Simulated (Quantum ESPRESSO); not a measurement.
# How uniaxial strain moves the moments of CrTe

Aim: follow moments and order energies of CrTe with uniaxial strain.

Program: Quantum ESPRESSO 7.5. Level of theory: LDA with U = 2.8 eV on Cr d (ortho-atomic projectors); plane waves with GBRV 1.5 LDA potentials, no spin-orbit coupling. Results are calculated unless marked as measured.

**1. The structure**

It takes space group P6_3/mmc (No. 194, hexagonal). Conventional cell: a = 3.981 Å, b = 3.981 Å, c = 6.211 Å, α = 90.00°, β = 90.00°, γ = 120.00°. Cr has 6 Te at 2.77 Å and 2 Cr at 3.11 Å nearest. Nearest to Te lie 6 Cr at 2.77 Å. Farther neighbours and most contacts between anions are not listed.

The cell comes from the Crystallography Open Database.

**2. Factor along z 0.94, ferro ++**

Lengths along Cartesian z scale by the factor. Atoms keep their fractional places. Seeded atoms are those given a starting moment.

Input file pw.in:

```
&CONTROL
  calculation = 'scf'
  prefix = 'pwscf'
  outdir = './tmp'
  pseudo_dir = './pseudo'
  disk_io = 'nowf'
  tprnfor = .true.
  tstress = .true.
/
&SYSTEM
  ibrav = 0
  nat = 4
  ntyp = 2
  ecutwfc = 40
  ecutrho = 280
  nbnd = 31
  occupations = 'smearing'
  smearing = 'fd'
  degauss = 0.00367493
  nspin = 2
  starting_magnetization(1) = 0.2143
  starting_magnetization(2) = 0
/
&ELECTRONS
  conv_thr = 8d-09
  electron_maxstep = 150
  mixing_beta = 0.3
/
ATOMIC_SPECIES
Cr     51.9961 cr_lda_v1.5.uspp.F.UPF
Te    127.6000 te_lda_v1.uspp.F.UPF
CELL_PARAMETERS bohr
   7.5229997021    0.0000000000    0.0000000000
  -3.7614998511    6.5151088548    0.0000000000
   0.0000000000    0.0000000000   11.0328636224
ATOMIC_POSITIONS crystal
Cr      0.0000000000    0.0000000000    0.0000000000
Cr      0.0000000000    0.0000000000    0.5000000000
Te      0.3333333333    0.6666666667    0.2500000000
Te      0.6666666667    0.3333333333    0.7500000000
K_POINTS automatic
6 6 6 0 0 0
HUBBARD {ortho-atomic}
U Cr-3d 2.8000
```

Launch:

```sh
$ OMP_NUM_THREADS=1 mpirun -n 2 pw.x -nk 2 -in pw.in > pw.out
```

Planned after this: factor along z 0.94, antiferro +-; factor along z 0.94, no spin polarisation; factor along z 1.06, ferro ++; what a mistake does; the series.

**Question.** What will these runs give for the moment, parallel start?

The moment of the parallel start goes from 3.69 μB at 0.94 to 3.84 μB at 1.06. The net moment of the cell goes from 7.85 to 8 μB. The radius of the spheres follows the nearest distance, so part of the change of the site moments is the spheres'. The largest moment of the start antiferro +- lies between 3.57 and 3.77 μB.

```
moment, parallel start       : 3.69 to 3.84 μB
states met from these starts : antiferromagnetic and ferromagnetic
```

The start antiferro +- lies over the parallel one at every finished point, by 133 to 218 meV a seeded atom. Degenerate orbitals of a corrected shell are partly filled. Whether a state of lower symmetry lies under this one was not tested; under a U it often does.

Measured cost of this study's runs, whether or not they are used above (Quantum ESPRESSO's pw.x, CrTe, 4 atoms, k-mesh 6×6×6, cutoff 544.2 eV), all on 2 MPI ranks of Arm Neoverse V2, shared host:

| run | level | runs | wall time |
| --- | --- | --- | --- |
| SCF | LDA+U, spin-polarised | 10 | 39 to 55 s each |
| SCF | LDA+U | 5 | 27 to 47 s each |
| SCF (ended with an error) | LDA+U, spin-polarised | 1 | 0.51 s |

[Logs and program files are shortened in this print: banners, set-up blocks, solver, clock and traceback lines can be left out without a mark of their own.]

[Logs are printed without paths, hosts, clocks, repeated set-up lines and the standing remarks that a program may print on its own settings, such as how far it seeks lower states.]

[Hosts, paths, dates, database ids (printed as entryN), source tags and the programs' standing remarks are cut or masked in the printed files.]

[Where a cell is said to come from a database of computed structures, the database is the Materials Project.]
